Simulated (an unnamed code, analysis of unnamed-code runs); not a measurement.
# TlF3 (Pnma), nudged elastic band: V_F hop (2.6 Å) (q = 0), part 2 of 2

Wanted: path and barrier of a jump of F in TlF3 (Pnma) at charge 0. The case: V_F hop (2.6 Å), in a cell of 64 host atoms with 1 F taken out.

unnamed code; plane-wave PAW DFT, PBEsol; nudged elastic band between two relaxed defect structures.

So far, barrier forward (eV): step 4 (nudged elastic band, charge 0) 0.223.

### Step 7. Single point at the start point, r2SCAN

Three single points with a meta-GGA, at its higher cutoff of 500 eV, show what it does to the barrier on the path found. The start is shown; top and end are run alike.

This step: plane-wave PAW DFT, r2SCAN; single point of a defect supercell on a structure of the PBEsol path.

q0_M1.start.r2scan/input.yaml reads:

```yaml
crystal:
  lattice:
    - [-5.86865202, 7.07798335, 4.89000727]
    - [5.86865202, -7.07798335, 4.89000727]
    - [5.86865202, 7.07798335, -4.89000727]
  atoms:
    - { symbol: Tl, position: [0.34971568, 0.28012645, 0.69813125] }
    - { symbol: Tl, position: [0.36054253, 0.79980876, 0.19039904] }
[... 10 atom lines left out ...]
    - { symbol: Tl, position: [0.12978033, 0.17806595, 0.2948831] }
[... 3 atom lines left out ...]
    - { symbol: F, position: [0.37946689, 0.24798884, 0.29619259] }
[... 3 atom lines left out ...]
    - { symbol: F, position: [0.20340538, 0.10335247, 0.45576824] }
[... 3 atom lines left out ...]
    - { symbol: F, position: [0.15877104, 0.41115631, 0.4262233] }
[... 9 atom lines left out ...]
    - { symbol: F, position: [0.93535595, 0.07566643, 0.38950889] }
[... 2 atom lines left out ...]
    - { symbol: F, position: [0.43608324, 0.54363231, 0.84436168] }
[... 3 atom lines left out ...]
    - { symbol: F, position: [0.05759385, 0.93481319, 0.12618757] }
[... 3 atom lines left out ...]
    - { symbol: F, position: [0.06540801, 0.92489174, 0.60738496] }
    - { symbol: F, position: [0.53264062, 0.40940913, 0.60015663] }
[... 5 atom lines left out ...]
    - { symbol: F, position: [0.38377348, 0.07870155, 0.62520274] }
[... 6 atom lines left out ...]
    - { symbol: F, position: [0.11806777, 0.25285456, 0.70531606] }
[... 2 atom lines left out ...]
    - { symbol: F, position: [0.6071556, 0.74503679, 0.69568774] }
basis:
  ecutwfc: 500
  xc_grid: 2
hamiltonian:
  xc: r2scan
kpoints:
  mp_grid: { grid: [1, 1, 1] }
magnetization:
  spin_polarized: true
  initial_magnetization: 1
  spin_locking: { lock_magnetization: hard }
scf:
  occupations: { method: fixed }
  max_iter: 80
output:
  forces: true
  eigenvalues: true
checkpoint:
  write: "../q0_M1.start.r2scan.run"
  compress: false
  write_wavefunctions: false
  write_every: 100000
```

Launch:

```console
$ dft run input.yaml --threads 8 --pin off --max-ram 14131MiB --backend cpu --events-out ev --progress --plain --runs-dir out
```

It took 23 s on 8 threads of Arm Neoverse V2, shared host; peak memory 2.5 GiB.

Numbers from this step:

- free energy: -221385.8370 eV
- total moment: 1 μB
- integral of the absolute spin density: 1.116 μB
- spin contamination: 3.26e-4

### Step 8. Barrier from single points, r2SCAN

Analysis of the runs above: barrier from r2SCAN single points on the PBEsol path.

It gives:

- barrier forward: 0.2407 eV
- barrier backward: 0.2406 eV
- end less start: 7.46e-5 eV

This gives 0.241 eV against the band's 0.223 eV.

### Step 9. Band with another choice: the final atoms in another order

This step: plane-wave PAW DFT, PBEsol; nudged elastic band between two relaxed defect structures.

q0_M1.try0/input.yaml reads:

```yaml
crystal:
  lattice:
    - [-5.86865202, 7.07798335, 4.89000727]
    - [5.86865202, -7.07798335, 4.89000727]
    - [5.86865202, 7.07798335, -4.89000727]
  atoms:
    - { symbol: Tl, position: [0.34971568, 0.28012645, 0.69813125] }
    - { symbol: Tl, position: [0.36054253, 0.79980876, 0.19039904] }
    - { symbol: Tl, position: [0.83553219, 0.28171298, 0.18373133] }
    - { symbol: Tl, position: [0.85797782, 0.79988613, 0.68780252] }
    - { symbol: Tl, position: [0.35634223, 0.16600893, 0.05946658] }
    - { symbol: Tl, position: [0.37486154, 0.69466068, 0.56468094] }
    - { symbol: Tl, position: [0.8533605, 0.164751, 0.55948649] }
    - { symbol: Tl, position: [0.84978691, 0.65888017, 0.05789384] }
    - { symbol: Tl, position: [0.13906993, 0.33570271, 0.94456356] }
    - { symbol: Tl, position: [0.14014088, 0.82887882, 0.43538859] }
    - { symbol: Tl, position: [0.63971241, 0.33582832, 0.44642309] }
    - { symbol: Tl, position: [0.64128188, 0.82886449, 0.93516305] }
    - { symbol: Tl, position: [0.12978033, 0.17806595, 0.2948831] }
    - { symbol: Tl, position: [0.14172898, 0.70381226, 0.80920094] }
    - { symbol: Tl, position: [0.65231315, 0.21204472, 0.81179712] }
    - { symbol: Tl, position: [0.6447306, 0.70483445, 0.30879383] }
    - { symbol: F, position: [0.37946689, 0.24798884, 0.29619259] }
    - { symbol: F, position: [0.38310098, 0.74825817, 0.79298184] }
    - { symbol: F, position: [0.89120247, 0.25754641, 0.80133818] }
    - { symbol: F, position: [0.88817873, 0.7519678, 0.29695868] }
    - { symbol: F, position: [0.20340538, 0.10335247, 0.45576824] }
    - { symbol: F, position: [0.20142233, 0.58865247, 0.95743016] }
    - { symbol: F, position: [0.70011134, 0.08135272, 0.94554187] }
    - { symbol: F, position: [0.70496625, 0.58808567, 0.45234176] }
    - { symbol: F, position: [0.15877104, 0.41115631, 0.4262233] }
    - { symbol: F, position: [0.11657475, 0.91312107, 0.86127776] }
    - { symbol: F, position: [0.61101942, 0.40928347, 0.86192576] }
    - { symbol: F, position: [0.61415396, 0.91211187, 0.36285056] }
    - { symbol: F, position: [0.29517973, 0.25104469, 0.89273773] }
    - { symbol: F, position: [0.29860983, 0.74748984, 0.3851254] }
    - { symbol: F, position: [0.79585946, 0.25213263, 0.38594955] }
    - { symbol: F, position: [0.79389682, 0.7486141, 0.87926662] }
    - { symbol: F, position: [0.44740483, 0.09163338, 0.89047049] }
    - { symbol: F, position: [0.44791648, 0.5880686, 0.39645946] }
    - { symbol: F, position: [0.93535595, 0.07566643, 0.38950889] }
    - { symbol: F, position: [0.93734041, 0.57886707, 0.89157325] }
    - { symbol: F, position: [0.44022208, 0.04997998, 0.35855442] }
    - { symbol: F, position: [0.43608324, 0.54363231, 0.84436168] }
    - { symbol: F, position: [0.93797496, 0.04911166, 0.85688268] }
    - { symbol: F, position: [0.94552869, 0.5438329, 0.35653404] }
    - { symbol: F, position: [0.05389353, 0.44854274, 0.64867165] }
    - { symbol: F, position: [0.05759385, 0.93481319, 0.12618757] }
    - { symbol: F, position: [0.56177261, 0.45249643, 0.14127292] }
    - { symbol: F, position: [0.5805772, 0.96936386, 0.637567] }
    - { symbol: F, position: [0.05618609, 0.40799771, 0.12296659] }
    - { symbol: F, position: [0.06540801, 0.92489174, 0.60738496] }
    - { symbol: F, position: [0.53264062, 0.40940913, 0.60015663] }
    - { symbol: F, position: [0.56337412, 0.92112822, 0.10621485] }
    - { symbol: F, position: [0.19907109, 0.24576121, 0.11357536] }
    - { symbol: F, position: [0.20200798, 0.75151193, 0.61413172] }
    - { symbol: F, position: [0.70518045, 0.2581057, 0.61718186] }
    - { symbol: F, position: [0.70196391, 0.74858278, 0.11139635] }
    - { symbol: F, position: [0.38377348, 0.07870155, 0.62520274] }
    - { symbol: F, position: [0.38418205, 0.5872795, 0.13500546] }
    - { symbol: F, position: [0.88761148, 0.09263859, 0.14028488] }
    - { symbol: F, position: [0.88025775, 0.58825005, 0.63733866] }
    - { symbol: F, position: [0.30013345, 0.91255856, 0.04374564] }
    - { symbol: F, position: [0.7968845, 0.41134734, 0.04950941] }
    - { symbol: F, position: [0.79851319, 0.91254243, 0.54653353] }
    - { symbol: F, position: [0.11806777, 0.25285456, 0.70531606] }
    - { symbol: F, position: [0.11781026, 0.74999163, 0.20377206] }
    - { symbol: F, position: [0.6076439, 0.24950067, 0.20560007] }
    - { symbol: F, position: [0.6071556, 0.74503679, 0.69568774] }
basis:
  ecutwfc: 420
  xc_grid: 2
hamiltonian:
  xc: pbesol
kpoints:
  mp_grid: { grid: [1, 1, 1] }
magnetization:
  spin_polarized: true
  initial_magnetization: 1
  spin_locking: { lock_magnetization: hard }
scf:
  occupations: { method: fixed }
  max_iter: 80
output:
  forces: true
neb:
  images: 5
  f_tol: 0.03
  climbing: true
  initial_path: idpp
  max_iterations: 30
  order_check: false
  final_atoms:
    - { symbol: F, position: [0.61205505, 0.7485449, 0.70171006] }
    - { symbol: F, position: [0.60902908, 0.24290808, 0.19736538] }
[... 10 atom lines left out ...]
    - { symbol: F, position: [0.70431465, 0.24825822, 0.612734] }
[... 3 atom lines left out ...]
    - { symbol: F, position: [0.56496386, 0.42495622, 0.60918673] }
[... 3 atom lines left out ...]
    - { symbol: F, position: [0.56226138, 0.45133973, 0.14183462] }
[... 3 atom lines left out ...]
    - { symbol: F, position: [0.93845762, 0.04786585, 0.85735678] }
[... 9 atom lines left out ...]
    - { symbol: F, position: [0.30116629, 0.25477657, 0.88513302] }
[... 2 atom lines left out ...]
    - { symbol: F, position: [0.11605742, 0.91321202, 0.86368839] }
[... 3 atom lines left out ...]
    - { symbol: F, position: [0.200108, 0.58789935, 0.95490046] }
[... 3 atom lines left out ...]
    - { symbol: F, position: [0.38237947, 0.75049253, 0.79488293] }
    - { symbol: F, position: [0.38218774, 0.24759902, 0.29336858] }
[... 5 atom lines left out ...]
    - { symbol: Tl, position: [0.64689531, 0.33573116, 0.43921946] }
[... 6 atom lines left out ...]
    - { symbol: Tl, position: [0.85538155, 0.79545851, 0.6897769] }
[... 2 atom lines left out ...]
    - { symbol: Tl, position: [0.37051339, 0.32252663, 0.70387298] }
```

Wall time 0.01 s (8 threads); peak memory 0.15 GiB.

The program refused the input before any cycle.

The program's message: “Error: 32 input errors — fix all and re-run”

The fault put into the input: the final atoms in another order.

What was changed: the final atoms in another order.

Cause: the final atoms must stand in the order of the first structure, atom for atom. Fix: write both ends from one list.

### Step 10. Summary of results

```json
{
  "barrier forward": "0.22 eV",
  "barrier backward": "0.22 eV",
  "end less start": "0.00 eV",
  "hop length": "2.38 Å",
  "band iterations, as the log counts them": "7",
  "barrier from single points, r2SCAN": "0.24 eV"
}
```

**Reading.** The top of the band lies 0.22 eV above the start and 0.22 eV above the end, which are alike in energy and neighbours. With an assumed prefactor of 1e13 per second it gives one hop a second along this one path at about 90 K; whether such hops link up through the crystal wasn't checked. At the top F21 stands 2.13 Å from its nearest Tl, 0.09 Å closer than at the start. Across functionals on this path (PBEsol 0.223 and r2SCAN 0.241 eV) the forward values spread by 0.018 eV. What this leaves open: sampling at the zone centre alone can move energies of charged and open-shell states by tenths of an eV or more in cells of this size; PBEsol makes the gap too small and tends to spread out bound carriers; spin–orbit coupling, which can matter with heavy atoms, is left out.

[Logs are printed without paths, hosts, clocks, repeated set-up lines and the standing remarks that a program may print on its own settings, such as how far it seeks lower states.]

[Hosts, paths, dates, database ids (printed as entryN), source tags and the programs' standing remarks are cut or masked in the printed files.]
